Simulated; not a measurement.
## SrO (Fm-3m): P_O, q = 0

Wanted: the geometry of P_O at charge 0 in SrO (Fm-3m), and the states that it brings. We take a cell of 54 host atoms with 1 O taken out and 1 P put in.

Method: plane-wave PAW DFT, r2SCAN; relaxation and single points of a defect supercell.

## 1. The starting structure

The cell holds 54 atoms: 27 Sr, 26 O and 1 P. Cell: a = 10.947 Å, b = 10.947 Å, c = 10.947 Å, α = 60.0°, β = 60.0°, γ = 60.0°. It derives from SrO (space group Fm-3m). Nearest the centre at fractional (0.667, 0.667, 0.333): P52 at 0.00 Å, Sr27 at 2.58 Å, Sr33 at 2.58 Å, Sr31 at 2.58 Å, Sr43 at 2.58 Å, Sr45 at 2.58 Å, Sr49 at 2.58 Å, O46 at 3.65 Å.

Coordinates:

```xyz
54
Lattice="0.0000 7.7404 7.7404 7.7404 0.0000 7.7404 7.7404 7.7404 0.0000" Properties=species:S:1:pos:R:3 pbc="T T T"
Sr    2.5801    2.5801    2.5801
O     0.0000    0.0000    0.0000
Sr    5.1603    5.1603    2.5801
O     2.5801    2.5801    0.0000
Sr    7.7404    7.7404    2.5801
O     5.1603    5.1603    0.0000
Sr    5.1603    2.5801    5.1603
O     2.5801    0.0000    2.5801
Sr    7.7404    5.1603    5.1603
O     5.1603    2.5801    2.5801
Sr   10.3205    7.7404    5.1603
O     7.7404    5.1603    2.5801
Sr    7.7404    2.5801    7.7404
O     5.1603    0.0000    5.1603
Sr   10.3205    5.1603    7.7404
O     7.7404    2.5801    5.1603
Sr   12.9007    7.7404    7.7404
O    10.3205    5.1603    5.1603
Sr    2.5801    5.1603    5.1603
O     0.0000    2.5801    2.5801
Sr    5.1603    7.7404    5.1603
O     2.5801    5.1603    2.5801
Sr    7.7404   10.3205    5.1603
O     5.1603    7.7404    2.5801
Sr    5.1603    5.1603    7.7404
O     2.5801    2.5801    5.1603
Sr    7.7404    7.7404    7.7404
O     5.1603    5.1603    5.1603
Sr   10.3205   10.3205    7.7404
O     7.7404    7.7404    5.1603
Sr    7.7404    5.1603   10.3205
O     5.1603    2.5801    7.7404
Sr   10.3205    7.7404   10.3205
O     7.7404    5.1603    7.7404
Sr   12.9007   10.3205   10.3205
O    10.3205    7.7404    7.7404
Sr    2.5801    7.7404    7.7404
O     0.0000    5.1603    5.1603
Sr    5.1603   10.3205    7.7404
O     2.5801    7.7404    5.1603
Sr    7.7404   12.9007    7.7404
O     5.1603   10.3205    5.1603
Sr    5.1603    7.7404   10.3205
O     2.5801    5.1603    7.7404
Sr    7.7404   10.3205   10.3205
O     5.1603    7.7404    7.7404
Sr   10.3205   12.9007   10.3205
O     7.7404   10.3205    7.7404
Sr    7.7404    7.7404   12.9007
O     5.1603    5.1603   10.3205
Sr   10.3205   10.3205   12.9007
P     7.7404    7.7404   10.3205
Sr   12.9007   12.9007   12.9007
O    10.3205   10.3205   10.3205
```

The host's dielectric constants go in as inputs: 3.86 for the electrons alone, 21.43 with the ions, computed on the host (DFPT, PBEsol, on the r2SCAN cell), and a cell off the functional's own equilibrium shifts the ionic part.

The cell's shortest repeat is 10.9 Å.

The run is spin-polarised, with the moment locked to 1 μB.

## 2. Geometry, r2SCAN

Each atom starts 0.05 Å or so off its site in a random direction: a symmetric start keeps its symmetry, and would miss off-centre moves and Jahn–Teller distortions. Forces are taken at one point at (¼, ¼, ¼). The electron count is odd, so at least one spin is unpaired; this run locks the moment at 1 μB.

Contents of q0_M1.relax/input.yaml:

```yaml
crystal:
  lattice:
    - [0.0, 2.58013597, 2.58013597]
    - [2.58013597, 0.0, 2.58013597]
    - [2.58013597, 2.58013597, 0.0]
  atoms:
    - { symbol: Sr, position: [0.5, 0.5, 0.5] }
    - { symbol: O, position: [0.0, 0.0, 0.0] }
  supercell: [3, 3, 3]
  defects: [{ substitution: { at: 51, symbol: P } }]
basis:
  ecutwfc: 500
  xc_grid: 2
hamiltonian:
  xc: r2scan
  pseudopotentials: { kind: paw, paw: { folder: soft_1 } }
kpoints:
  mp_grid: { grid: [1, 1, 1], shift: [0.25, 0.25, 0.25] }
magnetization:
  spin_polarized: true
  initial_magnetization: 1
  spin_locking: { lock_magnetization: hard }
scf:
  occupations: { method: fixed }
  max_iter: 100
output:
  forces: true
  charged_corrections: { epsilon: 3.86, static_epsilon: 21.43 }
relax:
  f_tol: 0.02
  max_steps: 80
  random_displacement: { amplitude: 0.05, seed: 8136 }
checkpoint:
  write: "../q0_M1.relax.run"
  compress: false
  write_wavefunctions: true
  write_every: 100000
```

Run with:

```sh
$ dft run input.yaml --threads 4 --pin off --max-ram 15073MiB --backend cpu --events-out ev --progress --plain --runs-dir out
```

Numbers of over 12 decimals in the logs are rounded to 6 here.

Log:

```text
[... repeated set-up lines and file paths are left out, and long positions are rounded to six places ...]
Warning: This run holds its total moment fixed (magnetization.spin_locking.lock_magnetization: hard) and mixes its density by anderson or broyden (scf.mixing.algorithm, typed or taken by auto). [...]
Engine: dft, x86_64-unknown-linux-gnu
Pseudopotentials: kind: paw
Pseudopotential: Sr, paw, valence charge 10, recommended cutoff 500 eV (meta_gga), soft_1/Sr.paw
Pseudopotential: O, paw, valence charge 6, recommended cutoff 500 eV (meta_gga), soft_1/O.paw
Pseudopotential: P, paw, valence charge 5, recommended cutoff 500 eV (meta_gga), soft_1/P.paw
Functional definition: r2SCAN
  parameter k0 = 0.174
  parameter k1 = 0.065
  parameter a1 = 4.9479
  exchange = r2scan_x(k0 = k0, k1 = k1, a1 = a1)
  correlation = r2scan_c
Crystal: 54 atoms, lattice volume = 927.516 Å³
Basis set: ecut = 500 eV, 23505 PW (Γ), exchange–correlation on 160×160×160 points (8 copies of the dense FFT grid, shifted against one another)
Bands: 270, of which v1, the nominal top of the filled ones, is band 216 counted from 1 (215 counted from 0)
Symmetry: 1 space group operations
k-points: 1
Non-local potential: Sr, projectors of the file, l = 0: 3, l = 1: 2, l = 2: 2
Non-local potential: O, projectors of the file, l = 0: 2, l = 1: 2, l = 2: 1
Non-local potential: P, projectors of the file, l = 0: 2, l = 1: 2, l = 2: 1
PAW form: soft (Blöchl's): semilocal exchange-correlation on the pseudo side does not see the compensation charge
PAW frozen core: Sr, regenerated for the run's functional (the file was generated under x = pbe(κ = 0.804, μ = 0.219515), c = pbe(β = 0.066725))
PAW frozen core: O, regenerated for the run's functional (the file was generated under x = pbe(κ = 0.804, μ = 0.219515), c = pbe(β = 0.066725))
PAW frozen core: P, regenerated for the run's functional (the file was generated under x = pbe(κ = 0.804, μ = 0.219515), c = pbe(β = 0.066725))
PAW one-centre angular grid: Sr, 302 points (default); XC on 160 Gauss nodes
PAW one-centre angular grid: O, 302 points (default); XC on 160 Gauss nodes
PAW one-centre angular grid: P, 302 points (default); XC on 160 Gauss nodes
Initial density: superposition of atomic densities (chi_scale 0.1, normalization cell, long waves kept (reshape's long-wave potential 0.32 eV rms))
Starting moments: Σ|m| = 1 μB on 54 of 54 sites
Initial wavefunctions: pseudopotential atomic-orbital guess
Functional: x = r2scan, c = r2scan; τ floored in thin density (d = 2e-4 eV/Å³)
SCF iter   1: F=—  HF=-111621.828066 eV  |F-HF|=—  |Δ(HF+E_count)|=         —  Δρ=4.32e-2 (↑4.07e-2 ↓4.32e-2)  dr2=7.64e1  dr2_τ=5.72e-1  dr2_m=1.31e-1  M=1.000 μB ∫|m|=1.076 μB  β_m=1.20  ethr=3.10e-3  ⟨swp⟩=9.0  Hψ=2180  notcnv=0  defer=102
preconditioner: auto → Resta (q_TF=auto, 2.401 Å⁻¹)  ε∞=3.2  [insulator: Δε(μ)=0.032 eV  Ē_g=15.894 eV  n_scr=180 (ndim 8)  ℏωp=23.7 eV  f_vac=0.000  ε∞_Penn≈3.2]
spin=Collinear: Resta preconditioning applied to the charge; magnetization (m = ρ↑ − ρ↓) channel mixes plain (no charge-response kernel on spin).
SCF iter   2: F=—  HF=-111613.236093 eV  |F-HF|=—  |Δ(HF+E_count)|=    8.59e0  Δρ=1.70e-2 (↑1.64e-2 ↓1.70e-2)  dr2=1.65e1  dr2_τ=2.26e-1  dr2_m=8.53e-2  M=1.000 μB ∫|m|=1.195 μB  β_m=1.20  ethr=3.10e-3  ⟨swp⟩=7.0  Hψ=1150  notcnv=0  defer=102  κ⁻¹=1.0e0(r=1)
SCF iter   3: F=—  HF=-111612.605404 eV  |F-HF|=—  |Δ(HF+E_count)|=   6.31e-1  Δρ=1.08e-2 (↑1.03e-2 ↓1.08e-2)  dr2=5.08e0  dr2_τ=3.78e-2  dr2_m=6.74e-2  M=1.000 μB ∫|m|=1.289 μB  β_m=1.20  ethr=3.10e-3  ⟨swp⟩=7.0  Hψ=777  notcnv=0  defer=102  κ⁻¹=8.5e-2(r=2)
SCF iter   4: F=—  HF=-111613.969624 eV  |F-HF|=—  |Δ(HF+E_count)|=    1.36e0  Δρ=7.22e-3 (↑6.82e-3 ↓7.22e-3)  dr2=2.07e0  dr2_τ=1.52e-2  dr2_m=2.02e-2  M=1.000 μB ∫|m|=1.302 μB  β_m=1.20  ethr=1.18e-3  ⟨swp⟩=4.0  Hψ=922  notcnv=0  defer=106  κ⁻¹=1.5e-2(r=3)
SCF iter   5: F=—  HF=-111614.197185 eV  |F-HF|=—  |Δ(HF+E_count)|=   2.28e-1  Δρ=4.39e-3 (↑4.39e-3 ↓4.31e-3)  dr2=6.81e-1  dr2_τ=8.82e-3  dr2_m=7.50e-3  M=1.000 μB ∫|m|=1.234 μB  β_m=1.20  ethr=4.80e-4  ⟨swp⟩=5.0  Hψ=782  notcnv=0  defer=104  κ⁻¹=1.1e-2(r=4)
SCF iter   6: F=—  HF=-111614.320672 eV  |F-HF|=—  |Δ(HF+E_count)|=   1.23e-1  Δρ=2.00e-3 (↑1.76e-3 ↓2.00e-3)  dr2=8.75e-2  dr2_τ=1.64e-3  dr2_m=2.09e-3  M=1.000 μB ∫|m|=1.197 μB  β_m=1.20  ethr=1.58e-4  ⟨swp⟩=6.0  Hψ=886  notcnv=0  defer=105  κ⁻¹=1.5e-3(r=5)
SCF iter   7: F=—  HF=-111614.336807 eV  |F-HF|=—  |Δ(HF+E_count)|=   1.61e-2  Δρ=9.53e-4 (↑8.90e-4 ↓9.53e-4)  dr2=2.15e-2  dr2_τ=3.88e-4  dr2_m=1.61e-4  M=1.000 μB ∫|m|=1.186 μB  β_m=1.20  ethr=2.03e-5  ⟨swp⟩=6.0  Hψ=879  notcnv=0  defer=105  κ⁻¹=2.9e-4(r=6)
SCF iter   8: F=—  HF=-111614.343972 eV  |F-HF|=—  |Δ(HF+E_count)|=   7.16e-3  Δρ=6.68e-4 (↑5.40e-4 ↓6.68e-4)  dr2=1.02e-2  dr2_τ=1.33e-4  dr2_m=2.09e-4  M=1.000 μB ∫|m|=1.181 μB  β_m=1.20  ethr=4.99e-6  ⟨swp⟩=4.0  Hψ=774  notcnv=0  defer=105  κ⁻¹=6.6e-5(r=7)
SCF iter   9: F=—  HF=-111614.348893 eV  |F-HF|=—  |Δ(HF+E_count)|=   4.92e-3  Δρ=5.53e-4 (↑2.78e-4 ↓5.53e-4)  dr2=6.78e-3  dr2_τ=1.63e-5  dr2_m=1.96e-4  M=1.000 μB ∫|m|=1.180 μB  β_m=1.20  ethr=2.38e-6  ⟨swp⟩=5.0  Hψ=942  notcnv=0  defer=105  κ⁻¹=8.5e-6(r=8)
SCF iter  10: F=—  HF=-111614.351049 eV  |F-HF|=—  |Δ(HF+E_count)|=   2.16e-3  Δρ=5.66e-4 (↑2.80e-4 ↓5.66e-4)  dr2=7.14e-3  dr2_τ=1.41e-5  dr2_m=2.02e-4  M=1.000 μB ∫|m|=1.180 μB  β_m=1.20  ethr=1.57e-6  ⟨swp⟩=2.0  Hψ=623  notcnv=0  defer=105  κ⁻¹=9.1e-7(r=8)
SCF iter  11: F=—  HF=-111614.346758 eV  |F-HF|=—  |Δ(HF+E_count)|=   4.29e-3  Δρ=4.64e-4 (↑2.37e-4 ↓4.64e-4)  dr2=3.83e-3  dr2_τ=3.23e-5  dr2_m=2.34e-4  M=1.000 μB ∫|m|=1.191 μB  β_m=1.20  ethr=1.57e-6  ⟨swp⟩=7.0  Hψ=1376  notcnv=0  defer=105  κ⁻¹=2.0e-6(r=8)
SCF iter  12: F=—  HF=-111614.345611 eV  |F-HF|=—  |Δ(HF+E_count)|=   1.15e-3  Δρ=4.95e-4 (↑2.18e-4 ↓4.95e-4)  dr2=3.81e-3  dr2_τ=3.06e-5  dr2_m=2.91e-4  M=1.000 μB ∫|m|=1.193 μB  β_m=1.20  ethr=8.89e-7  ⟨swp⟩=6.0  Hψ=1151  notcnv=0  defer=105  κ⁻¹=3.1e-6(r=8)
SCF iter  13: F=—  HF=-111614.345790 eV  |F-HF|=—  |Δ(HF+E_count)|=   1.79e-4  Δρ=4.57e-4 (↑2.15e-4 ↓4.57e-4)  dr2=3.41e-3  dr2_τ=2.59e-5  dr2_m=2.16e-4  M=1.000 μB ∫|m|=1.191 μB  β_m=1.20  ethr=8.83e-7  ⟨swp⟩=2.0  Hψ=684  notcnv=0  defer=105  κ⁻¹=3.8e-2(r=7)
SCF iter  14: F=—  HF=-111614.349179 eV  |F-HF|=—  |Δ(HF+E_count)|=   3.39e-3  Δρ=4.50e-4 (↑2.67e-4 ↓4.50e-4)  dr2=3.96e-3  dr2_τ=8.96e-5  dr2_m=3.13e-4  M=1.000 μB ∫|m|=1.182 μB  β_m=1.20  ethr=7.92e-7  ⟨swp⟩=7.5  Hψ=1541  notcnv=0  defer=105  κ⁻¹=4.9e-2(r=7)
[...]
SCF iter   7: F=—  HF=-111617.104216 eV  |F-HF|=—  |Δ(HF+E_count)|=   2.88e-6  Δρ=2.90e-5 (↑1.71e-5 ↓2.90e-5)  dr2=1.78e-5  dr2_τ=9.75e-8  dr2_m=5.10e-7  M=1.000 μB ∫|m|=1.179 μB  β_m=1.20  ethr=4.27e-9  ⟨swp⟩=2.5  Hψ=687  notcnv=0  defer=99  κ⁻¹=4.5e-6(r=6)
SCF iter   8: F=—  HF=-111617.104228 eV  |F-HF|=—  |Δ(HF+E_count)|=   1.23e-5  Δρ=1.32e-5 (↑1.11e-5 ↓1.32e-5)  dr2=5.32e-6  dr2_τ=3.84e-8  dr2_m=4.83e-8  M=1.000 μB ∫|m|=1.179 μB  β_m=1.20  ethr=4.13e-9  ⟨swp⟩=4.0  Hψ=1360  notcnv=0  defer=99  κ⁻¹=8.7e-7(r=7)
SCF iter   9: F=—  HF=-111617.104228 eV  |F-HF|=—  |Δ(HF+E_count)|=   8.29e-8  Δρ=8.62e-6 (↑6.30e-6 ↓8.62e-6)  dr2=2.33e-6  dr2_τ=1.41e-8  dr2_m=2.90e-8  M=1.000 μB ∫|m|=1.179 μB  β_m=1.20  ethr=1.24e-9  ⟨swp⟩=3.0  Hψ=927  notcnv=0  defer=99  κ⁻¹=6.7e-7(r=8)
SCF iter  10: F=—  HF=-111617.104228 eV  |F-HF|=—  |Δ(HF+E_count)|=   6.65e-7  Δρ=5.22e-6 (↑3.66e-6 ↓5.22e-6)  dr2=7.27e-7  dr2_τ=4.74e-9  dr2_m=2.41e-8  M=1.000 μB ∫|m|=1.179 μB  β_m=1.20  ethr=5.40e-10  ⟨swp⟩=3.5  Hψ=1107  notcnv=0  defer=99  κ⁻¹=1.4e-5(r=8)
SCF iter  11: F=—  HF=-111617.104228 eV  |F-HF|=—  |Δ(HF+E_count)|=   1.24e-8  Δρ=4.16e-6 (↑2.58e-6 ↓4.16e-6)  dr2=2.75e-7  dr2_τ=2.83e-9  dr2_m=2.19e-8  M=1.000 μB ∫|m|=1.179 μB  β_m=1.20  ethr=1.69e-10  ⟨swp⟩=3.0  Hψ=928  notcnv=0  defer=99  κ⁻¹=3.1e-5(r=8)
SCF iter  12: F=—  HF=-111617.104228 eV  |F-HF|=—  |Δ(HF+E_count)|=   4.74e-7  Δρ=1.55e-6 (↑9.03e-7 ↓1.55e-6)  dr2=2.86e-8  dr2_τ=3.77e-10  dr2_m=4.18e-9  M=1.000 μB ∫|m|=1.179 μB  β_m=1.20  ethr=2.32e-11  ⟨swp⟩=3.0  Hψ=2342  notcnv=0  κ⁻¹=6.1e-4(r=8)
SCF iter  13: F=—  HF=-111617.104228 eV  |F-HF|=—  |Δ(HF+E_count)|=   6.81e-8  Δρ=9.55e-7 (↑5.10e-7 ↓9.55e-7)  dr2=1.08e-8  dr2_τ=8.03e-11  dr2_m=1.23e-9  M=1.000 μB ∫|m|=1.179 μB  β_m=1.20  ethr=6.65e-12  ⟨swp⟩=6.0  Hψ=2058  notcnv=0  κ⁻¹=3.2e-4(r=8)
SCF iter  14: F=—  HF=-111617.104228 eV  |F-HF|=—  |Δ(HF+E_count)|=   2.00e-8  Δρ=6.17e-7 (↑2.67e-7 ↓6.17e-7)  dr2=4.15e-9  dr2_τ=2.35e-11  dr2_m=5.55e-10  M=1.000 μB ∫|m|=1.179 μB  β_m=1.20  ethr=2.51e-12  ⟨swp⟩=5.0  Hψ=1816  notcnv=0  κ⁻¹=1.2e-4(r=8)
SCF iter  15: F=-111617.104228 eV  HF=-111617.104228 eV  |F-HF|=1.16e-9  |Δ(HF+E_count)|=   6.72e-9  Δρ=5.17e-7 (↑1.92e-7 ↓5.17e-7)  dr2=2.99e-9  dr2_τ=1.15e-11  dr2_m=3.56e-10  M=1.000 μB ∫|m|=1.179 μB  ethr=1.00e-12  ⟨swp⟩=4.5  Hψ=1467  notcnv=0
SCF 9 converged in 15 iterations: F = -111617.104228 eV  dr2 = 2.99e-9
relax step   9: F+E_penalty+E_count = -111617.10422820 eV  Δ(F+E_penalty+E_count) = -1.093e-3 eV  max|allowed force component| = 6.670e-3 eV/Å  Δτ_max = 0.0060 Å  (15 SCF iters, accepted)
NSCF: frozen V_eff on 1 k-points
the band table was solved once a step of the walk had ended and its energy, with any forces and stress, was formed, with the checks that follow a solve (2912 applications of the Hamiltonian). They found nothing against the state; [...]
iter 1 solved again at ethr=1.00e-12 eV; its pass at ethr=3.10e-3 eV (dr2=3.10e-9 eV) is discarded
SCF iter   1: F=—  HF=-111617.104228 eV  |F-HF|=—  |Δ(HF+E_count)|=         —  Δρ=5.17e-7 (↑1.92e-7 ↓5.17e-7)  dr2=2.98e-9  dr2_τ=1.15e-11  dr2_m=3.56e-10  M=1.000 μB ∫|m|=1.179 μB  β_m=1.20  ethr=1.00e-12  ⟨swp⟩=2.0  Hψ=1932  notcnv=0
SCF iter   2: F=-111617.104228 eV  HF=-111617.104228 eV  |F-HF|=4.37e-11  |Δ(HF+E_count)|=   3.14e-9  Δρ=6.21e-7 (↑2.25e-7 ↓6.21e-7)  dr2=5.57e-9  dr2_τ=8.91e-12  dr2_m=3.84e-10  M=1.000 μB ∫|m|=1.179 μB  ethr=1.00e-12  ⟨swp⟩=3.0  Hψ=1067  notcnv=0
SCF 10 converged in 2 iterations: F = -111617.104228 eV  dr2 = 5.57e-9
NSCF: frozen V_eff on 1 k-points
the band table was solved once a step of the walk had ended and its energy, with any forces and stress, was formed, with the checks that follow a solve (1933 applications of the Hamiltonian). They found nothing against the state; [...]
SCF converged after 2 iterations
Stability not checked: this state was not tested for a lower state beside it, because the mixer in use, unlike msr1, does not test its closes by its own steps (another_mixer; see scf.mixing.algorithm and scf.lower_state_search)
Magnetization: 1.0000 μB (216.0000 up, 215.0000 down)
Absolute magnetization: 1.1792 μB (∫|ρ↑−ρ↓|, with the PAW one-centre terms)
Spin contamination: 0.0087 ħ² per cell (⟨S²⟩ above its minimum at these occupations)
Per-site moments (μB) at R_I (Å): [(-0.000121224, 1.054078), (0.00616189, 1.001946), (-0.000122276, 1.054300), [... 51 left out ...]
Free energy (F): -111617.104228 eV
Harris-Foulkes:  -111617.104228 eV  (|F-HF|=4.37e-11)
Internal energy: -111617.104228 eV  (E = F + TS)
E sigma→0 (E₀):  -111617.104228 eV
Fermi energy:    8.653444 (↑ 8.479997, ↓ 8.653444) eV
--- Per-component energies (eV) ---
  E_band       = -1855.455796
  E_kinetic    = 10870.357896
  E_local      = -23809.885654  (includes V_loc(G=0)·N_el)
  E_nonlocal   = 7659.050901
  E_hartree    = 6380.907086
  E_xc         = -6430.923509
  E_vxc        = -7416.815841  (∫ρ·V_xc dr)
  E_paw        = -78063.468217  (= ΣΔE_a)
  E_vpaw       = -2342.634527  (= ΣTr[D̂ρ^β])
  E_aug_tail   = 0.007167  (compensation charges beyond the density's cutoff)
  E_vtau       = 422.650074  (kinetic-family band-sum trace: ∫τ·v_τ [+ j·A + Jᵃ·Aᵃ] dr)
  E_ewald      = -28218.285609
  E_core_change = -4.864289  (= ΣΔE_core)
  E_smearing   = -0.000000  (= −TS)
  E_closure    = -0.000000  (closes the sum)
  Σ components = -111617.104228   (vs F -111617.104228, Δ=0.00e0)
--- Forces (eV/Å), atoms counted from 1 ---
  atom   1  Sr     0.00002200    -0.00374555     0.00067702
  atom   2  O     -0.00035584     0.00029089     0.00184389
  [... 24 atoms left out ...]
  atom  27  Sr     0.00089613     0.00099146    -0.00111252
  [... 3 atoms left out ...]
  atom  31  Sr    -0.00155584    -0.00171668     0.00143656
  [... 1 atom left out ...]
  atom  33  Sr     0.00570212     0.00120537    -0.00180600
  [... 2 atoms left out ...]
  atom  36  O     -0.00104666    -0.00014707     0.00086632
  [... 6 atoms left out ...]
  atom  43  Sr    -0.00666307    -0.00227368     0.00174397
  [... 1 atom left out ...]
  atom  45  Sr    -0.00013898     0.00133034    -0.00135976
  [... 2 atoms left out ...]
  atom  48  O     -0.00183810     0.00196249     0.00053350
  atom  49  Sr    -0.00150545    -0.00036287     0.00062467
  [... 2 atoms left out ...]
  atom  52  P      0.00016038    -0.00001103     0.00019073
  [... 1 atom left out ...]
  atom  54  O     -0.00130043     0.00063677    -0.00014720
  max |Σ_I F_I| component: 6.20e-3 eV/Å
--- Band table (eV) ---
  k-point 0 ↑: bands = ["-25.7378", "-25.6950", "-25.6676", "-25.6589", [... 262 left out ...] "15.6498", "15.6557", "15.6835", "16.0105"]
  k-point 0 ↓: bands = ["-25.7340", "-25.6874", "-25.6674", "-25.6560", [... 262 left out ...] "15.6585", "15.6628", "15.6854", "16.0367"]
--- Relaxed structure (9 steps of the walk, 8 accepted, 0 SCFs on fresh bases) ---
  F+E_penalty+E_count = -111617.10422820 eV   max|allowed force component| = 6.670e-3 eV/Å
  atoms:
    - { symbol: Sr, position: [0.166795, 0.165908, 0.167684] }
    - { symbol: O, position: [0.003185, 0.003450, -0.003384] }
    [... 24 atoms left out ...]
    - { symbol: Sr, position: [0.485160, 0.487425, 0.513383] }
    [... 3 atoms left out ...]
    - { symbol: Sr, position: [0.487782, 0.843063, 0.155245] }
    [... 1 atom left out ...]
    - { symbol: Sr, position: [0.486563, 0.845324, 0.514950] }
    [... 2 atoms left out ...]
    - { symbol: O, position: [0.327383, 0.666223, 0.672797] }
    [... 6 atoms left out ...]
    - { symbol: Sr, position: [0.846425, 0.487137, 0.152430] }
    [... 1 atom left out ...]
    - { symbol: Sr, position: [0.845108, 0.489441, 0.512161] }
    [... 2 atoms left out ...]
    - { symbol: O, position: [0.666434, 0.330797, 0.668911] }
    - { symbol: Sr, position: [0.847752, 0.845088, 0.154008] }
    [... 2 atoms left out ...]
    - { symbol: P, position: [0.666471, 0.666242, 0.333663] }
    [... 1 atom left out ...]
    - { symbol: O, position: [0.666298, 0.666284, 0.672308] }
```

Run time: 15 min. Hardware: 4 threads of Intel Xeon Platinum 8175M at 2.50GHz (Skylake/Cascade Lake), shared host; peak memory 3.9 GiB; 57 min of CPU time.

The steps of the relaxation:

| step | energy less that of the first step (eV) | largest force component (eV/Å) |
| --- | --- | --- |
| 1 | 0.0000 | 4.2657 |
| 2 | -2.3943 | 0.5107 |
| 3 | -2.6118 | 0.3115 |
| 4 | -2.7249 | 0.1324 |
| 5 | -2.7390 | 0.0653 |
| 6 | -2.7423 | 0.0939 |
| 7 | -2.7435 | 0.0371 |
| 8 | -2.7427 | 0.0534 |
| 9 | -2.7446 | 0.0067 |

Relaxation step 8 was tried and not accepted.

The atoms that moved most (Å, from the sites as typed, ahead of the random displacement, the mean shift of all atoms taken out):

```
atom      dx      dy      dz  length
Sr43  -0.209  -0.010   0.007   0.210
Sr33   0.209   0.010  -0.006   0.209
Sr49  -0.006   0.012   0.208   0.208
Sr27   0.007  -0.013  -0.207   0.208
Sr31  -0.013  -0.184  -0.014   0.185
Sr45   0.013   0.184   0.014   0.185
 O14  -0.045   0.000   0.044   0.063
 O36   0.045   0.000  -0.045   0.063
```

The largest force component ends at 0.0067 eV/Å, within the tolerance of 0.02 eV/Å. The energy fell by 2.74 eV, counted from the randomly displaced start.

Neighbours of P52 at the end:

```
atom  distance (Å)
Sr31         2.764
Sr45         2.764
Sr27         2.788
Sr49         2.788
Sr43         2.789
Sr33         2.789
 O38         3.670
 O48         3.671
 O10         3.675
 O22         3.675
 O46         3.696
 O40         3.696
 O50         3.706
 O54         3.706
 O34         3.707
 O16         3.707
```

(Part 1 of 2 ends here.)

[Logs are printed without paths, hosts, clocks, repeated set-up lines and the standing remarks that a program may print on its own settings, such as how far it seeks lower states.]

[Hosts, paths, dates, database ids (printed as entryN), source tags and the programs' standing remarks are cut or masked in the printed files.]

[A defect's name tells the site on which it was built; relaxed atoms can leave that site.]

[For some hosts the program warned that the k-mesh of the response run may be too coarse for force constants and the static dielectric constant; such warnings are not shown here.]
